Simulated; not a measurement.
# V_C (site 1) (0) in a 108-atom cell of SiC (P6_3mc), part 2 of 2

How does the lattice of SiC (P6_3mc) respond to V_C (site 1) at charge 0, and which states lie at the filling edge? The model is a cell of 108 host atoms with 1 C taken out.

Plane-wave PAW DFT, r2SCAN; relaxation and single points of a defect supercell.

So far. Step 2 (Relaxation, r2SCAN): Among the atoms that came to bonding distance: Si51–Si100 2.55 Å (from 2.99).

## Step 3: Levels and charges at this geometry

Level of this step: plane-wave PAW DFT, r2SCAN; single point of a neutral defect supercell on the structure relaxed with r2SCAN; PAW set soft_1.

The relaxed structure is kept and the sampling changed to a 2×2×2 shifted mesh. This run also reports how far each state near the gap is spread.

The sampling is now a 2×2×2 shifted mesh.

q0.point/input.yaml reads:

```yaml
crystal:
  checkpoint: "../q0.relax.run"
  host: checkpoint
basis:
  ecutwfc: 500
  xc_grid: 2
hamiltonian:
  xc: r2scan
  pseudopotentials: { kind: paw, paw: { folder: soft_1 } }
kpoints:
  mp_grid: { grid: [2, 2, 2], shift: [0.5, 0.5, 0.5] }
scf:
  occupations: { method: fermi_dirac, width: 0.01 }
  max_iter: 100
output:
  forces: true
  eigenvalues: true
  charged_corrections:
    epsilon: [7.09, 7.09, 7.35]
    static_epsilon: [10.43, 10.43, 10.95]
    defect_position: [0.555556, 0.444444, 0.541528]
  eigenstates: { localisation: true }
  populations: true
  band_densities: [{ bands: [v1, v1] }, { bands: [c1, c1] }]
  write_density: true
  write_potential: true
  volumetric_format: npy
checkpoint:
  read: "../q0.relax.run"
  write: "../q0.point.run"
  compress: false
  write_wavefunctions: false
  write_every: 100000
```

On the command line:

```sh
$ dft run input.yaml --threads 8 --pin off --max-ram 15073MiB --backend cpu --events-out ev --progress --plain --runs-dir out
```

Numbers of over 12 decimals in the logs are rounded to 6 here.

What it wrote:

```text
[...]
crystal.checkpoint: the structure is that of <dir>, a `relax` run, at its step 9: its result, under r2scan at a charge of 0 e; 107 atoms read, 0 with a starting moment; crystal.structure_sha256 for this input is
[...]
Crystal: 107 atoms, lattice volume = 1018.630 Å³
Basis set: ecut = 500 eV, 25889 PW (Γ), exchange–correlation on 144×144×216 points (8 copies of the dense FFT grid, shifted against one another)
Bands: 321, of which v1, the nominal top of the filled ones, is band 214 counted from 1 (213 counted from 0)
Symmetry: 1 space group operations
[...]
k-points: 4 of 8 (time reversal used)
[...]
SCF iter   6: F=-47868.703230 eV  HF=-47868.703230 eV  |F-HF|=2.76e-10  |Δ(HF+E_count)|=   5.90e-7  Δρ=2.55e-6  dr2=6.91e-8  dr2_τ=5.61e-9  ethr=2.34e-11  ⟨swp⟩=14.2  Hψ=11461  notcnv=0
SCF 1 converged in 6 iterations: F = -47868.703230 eV  dr2 = 6.91e-8
[...]
SCF converged after 6 iterations
Free energy (F): -47868.703230 eV
[...]
Internal energy: -47868.703230 eV  (E = F + TS)
E sigma→0 (E₀):  -47868.703230 eV
Fermi energy:    12.325577 eV
[...]
--- Forces (eV/Å), atoms counted from 1 ---
  atom   1  Si     0.05905482    -0.02058982     0.05914458
  atom   2  Si    -0.01908570     0.04727587     0.00530025
  [... 20 atoms left out ...]
  atom  23  C     -0.02108700    -0.01775788    -0.05315205
  [... 21 atoms left out ...]
  atom  45  C     -0.03368333    -0.02005412    -0.03942969
  [... 5 atoms left out ...]
  atom  51  Si    -0.19998900    -0.00488695     0.19878086
  [... 1 atom left out ...]
  atom  53  Si    -0.03016263     0.11886836    -0.10691359
  [... 16 atoms left out ...]
  atom  70  C     -0.04271640     0.04960084    -0.03864492
  [... 17 atoms left out ...]
  atom  88  Si     0.13120964     0.05126752    -0.22649045
  [... 2 atoms left out ...]
  atom  91  C      0.17677375    -0.08060829    -0.13251300
  [... 2 atoms left out ...]
  atom  94  C      0.01286823     0.03733145     0.01280411
  [... 5 atoms left out ...]
  atom 100  Si    -0.12968370    -0.06450618    -0.06186183
  [... 2 atoms left out ...]
  atom 103  C      0.06218769     0.02009308    -0.02630094
  [... 4 atoms left out ...]
  max |Σ_I F_I| component: 4.56e-2 eV/Å
--- Band table (eV) ---
[...]
[... further k-points left out ...]
--- Löwdin populations: 107 sites ---
  site symbol       q [e]
     0     Si      2.8719
     1     Si      2.8686
  [... 20 atoms left out ...]
    22      C      4.9747
  [... 21 atoms left out ...]
    44      C      4.9774
  [... 5 atoms left out ...]
    50     Si      3.2249
  [... 1 atom left out ...]
    52     Si      3.2157
  [... 16 atoms left out ...]
    69      C      5.0160
  [... 17 atoms left out ...]
    87     Si      3.2063
  [... 2 atoms left out ...]
    90      C      5.0231
  [... 2 atoms left out ...]
    93      C      4.9739
  [... 5 atoms left out ...]
    99     Si      3.2177
  [... 2 atoms left out ...]
   102      C      4.9912
  [... 4 atoms left out ...]
  spilling = 0.010700 (of n_electrons = 428.000000)
--- Band densities, each state counted as filled ---
  window                                       electrons  max residual (eV)  cut levels
  bands: [v1, v1]                               2.000000             3.5e-9           0
  bands: [c1, c1]                               2.000000             4.9e-4           0
```

Run time: 80 s. Hardware: 8 threads of Arm Neoverse V2, shared host; peak memory 7.4 GiB; 10 min of CPU time.

Under r2SCAN at a 2×2×2 shifted mesh the largest force component on this structure is 0.23 eV/Å, so it isn't at rest in these settings.

From eigenstates.tsv, first k-point; energies on the run's zero. The participation number counts the atoms that a state is spread over, of 107; bands count from 0.

| spin | band | energy (eV) | occupation | participation | largest share on | share |
| --- | --- | --- | --- | --- | --- | --- |
| both | 208 | 9.827 | 2.00 | 71.8 | C105 | 0.03 |
| both | 209 | 9.959 | 2.00 | 71.1 | C8 | 0.04 |
| both | 210 | 10.011 | 2.00 | 70.1 | C24 | 0.03 |
| both | 211 | 10.076 | 2.00 | 71.0 | C78 | 0.03 |
| both | 212 | 10.200 | 2.00 | 77.0 | C34 | 0.02 |
| both | 213 | 11.388 | 2.00 | 13.8 | Si53 | 0.14 |
| both | 214 | 12.880 | 0.00 | 14.9 | Si88 | 0.16 |
| both | 215 | 13.194 | 0.00 | 22.5 | Si51 | 0.12 |
| both | 216 | 13.441 | 0.00 | 92.5 | Si88 | 0.03 |
| both | 217 | 13.558 | 0.00 | 92.5 | Si51 | 0.03 |
| both | 218 | 13.732 | 0.00 | 83.7 | Si51 | 0.03 |

Under r2SCAN at the first k-point of a 2×2×2 shifted mesh, the highest filled state is spread over 14 of 107 atoms, and the lowest empty one, 1.49 eV above it, is spread over 15 of 107 atoms.

Löwdin populations of the atoms near the centre, and their excess over far atoms of the same element, which can also hold differences between inequivalent host sites (the log counts sites from 0):

| atom | distance from the centre (Å) | electrons | excess |
| --- | --- | --- | --- |
| Si100 | 1.72 | 3.218 | 0.333 |
| Si51 | 1.73 | 3.225 | 0.341 |
| Si88 | 1.73 | 3.206 | 0.322 |
| Si53 | 1.78 | 3.216 | 0.331 |
| C45 | 2.82 | 4.977 | -0.053 |
| C103 | 2.83 | 4.991 | -0.040 |
| C94 | 2.87 | 4.974 | -0.057 |
| C23 | 2.89 | 4.975 | -0.056 |

Smooth density of the highest filled band in the ac plane at fractional y = 0.444, through the centre, with atoms of Si and C within 0.45 Å of it.

Ten steps, logarithmic in the rise over the least value, from '_' (0.000 Å⁻³) to '@' (0.052 Å⁻³), each cell a mean:
```
__________________________________________________
__________________________________________________
__________________________________________________
__________________________________________________
____________..::::::____........____..::::::..____
__________..::----::..::--------::....------::____
........__..::::..::==++++++++++++++--....::::____
..........____..--++++++++++++==++++++==::..____..
__________::....::::::==**%%%%##++::::::....::..__
________::====--____::++%%@@@@@@##==..__..--==--..
....::..::++**==..::--====++**++--::::::::++++==::
::::----====--::::==**############**==--==++==--::
..::::::::..____..::++##%%%%%%%%##++--......::....
______________..::--::--++****++--::----..________
______....____..::==++==::....::==++++--..____....
......::......::::..--==--::..--==--....::........
......::::::..::::..__............__..::::....::::
......::--==--..________________________..--==--::
________::==++--..__________..__________::====--..
......::--==::____________....____________..----::
......::::::..____________________________..::::::
__....____________________________________________
__....____________________________________________
__________________________________________________
```
Columns run along a (9.0 Å), rows up along c (14.7 Å). Atoms in or near the plane, at fractional coordinates: Si at (0.22, 0.33), Si at (0.23, 0.67), C at (0.22, 0.21), C at (0.23, 0.54), Si at (0.55, 0.33), Si at (0.57, 0.66), C at (0.55, 0.21), Si at (0.89, 0.33), Si at (0.89, 0.67), C at (0.89, 0.21), C at (0.87, 0.54).

Smooth density of the lowest empty band in the ac plane at fractional y = 0.444, through the centre, with atoms of Si and C within 0.45 Å of it.

Ten steps, logarithmic in the rise over the least value, from '0' (0.00 Å⁻³) to '9' (0.11 Å⁻³), each cell a mean:
```
0000000000000000000000000
0000000000000000000000000
0000000000000000000000000
0000000000000000000000000
0000011110000000000011110
0000112210111001110012211
0000122101232112221012221
0000001001222112321001110
2221012223455457764212201
4554324435677568886345434
7777777746898548997478777
8887767747998648998478767
6764234326888537886335324
3431012113555323443111101
0000111000111001111000000
1111100001233112331000011
1111100000232102221000001
0001111000000000000001110
0000122100001111000012210
0000000000012111100000010
0000000000000000000000000
0000000000000000000000000
0000000000000000000000000
0000000000000000000000000
```
Columns run along a (9.0 Å), rows up along c (14.7 Å). Atoms in or near the plane, at fractional coordinates: Si at (0.22, 0.33), Si at (0.23, 0.67), C at (0.22, 0.21), C at (0.23, 0.54), Si at (0.55, 0.33), Si at (0.57, 0.66), C at (0.55, 0.21), Si at (0.89, 0.33), Si at (0.89, 0.67), C at (0.89, 0.21), C at (0.87, 0.54).

Valence density in the ac plane at fractional y = 0.444, through the centre, with atoms of Si and C within 0.45 Å of it. It is the smooth field of the valence electrons, not physical close to the nuclei.

Ten even steps from '_' (0.1 e/Å³) to '@' (1.7 e/Å³), each cell a mean:
```
..::....________........________....::..__________
......____________......__________......__________
::==--..________::----::________..--==--..______..
--====::______..::====::..______::==++--..______..
..::....________........________....::..__________
......____________....____________......__________
::::::::........::::::..............::::::......::
::::::::..____::::::::::::..__..::::::::::..__..::
....................__......__......__............
______..--****--..______........______..::++**==..
..__..::**@@@@##--..________..______..::++@@@@##--
::....--++%%%%**--........____........::++%%%%**--
....................________________..............
......____________....____________....____________
::::::::........::::::::........::::::::........::
::::::::..____::::::::::::____..::::::::::..__..::
..__................................__............
______..==**++--..____..--++**--..______::++**==::
::....--%%@@@@**::....::**@@@@##--....::++@@@@@@++
::..::==##%%%%**--....--**%%%%##==::..::++##%%##++
..........::::............::::..............::....
......____________....____________......__________
::==--..________::----::________..--==::..______..
--====::______..::====::..______::====--..______..
```
Columns run along a (9.0 Å), rows up along c (14.7 Å). Atoms in or near the plane, at fractional coordinates: Si at (0.22, 0.33), Si at (0.23, 0.67), C at (0.22, 0.21), C at (0.23, 0.54), Si at (0.55, 0.33), Si at (0.57, 0.66), C at (0.55, 0.21), Si at (0.89, 0.33), Si at (0.89, 0.67), C at (0.89, 0.21), C at (0.87, 0.54).

## Step 4: Results

| Item | Value |
| --- | --- |
| charge | 0 |
| total moment | none, the run has no spin polarisation |
| energy gained in the first finished relaxation of this state as set up | 5.53 eV, from the randomly displaced start |
| largest displacement from the ideal sites | 0.26 Å |
| atoms nearest to the centre | Si 1.72, Si 1.73, Si 1.73, Si 1.78, C 2.82, C 2.83, C 2.87, C 2.89 Å |
| highest filled state at the first k-point | spread over 14 of 107 atoms |
| lowest empty state at the first k-point | 1.49 eV above it, spread over 15 of 107 atoms |

**Reading.** At charge 0 the cell relaxes by 5.53 eV from its start (a figure that depends in part on that start) in its first finished relaxation; after the last one (r2SCAN) atoms stand up to 0.26 Å from the ideal sites; at the first k-point the highest filled state is spread over 14 of 107 atoms and the lowest empty one lies 1.49 eV above it. place-levels (r2SCAN) holds charge 0 at 0 μB, and puts (+1/0) at 1.34 eV and (0/−1) at 2.40 eV above the valence top, with a gap of 2.36 eV. The energy fell by 5.533 eV from the randomly displaced start; against the sites as typed, Si51 ends farthest off, by 0.26 Å, once the mean shift is taken out. Keep in mind: the images are only 9.0 Å apart; r2SCAN makes the gap too small and tends to spread out bound carriers; force components of up to 0.23 eV/Å remain in a run at the final settings.

[Logs are printed without paths, hosts, clocks, repeated set-up lines and the standing remarks that a program may print on its own settings, such as how far it seeks lower states.]

[Hosts, paths, dates, database ids (printed as entryN), source tags and the programs' standing remarks are cut or masked in the printed files.]

[A defect's name tells the site on which it was built; relaxed atoms can leave that site.]

[For some hosts the program warned that the k-mesh of the response run may be too coarse for force constants and the static dielectric constant; such warnings are not shown here.]
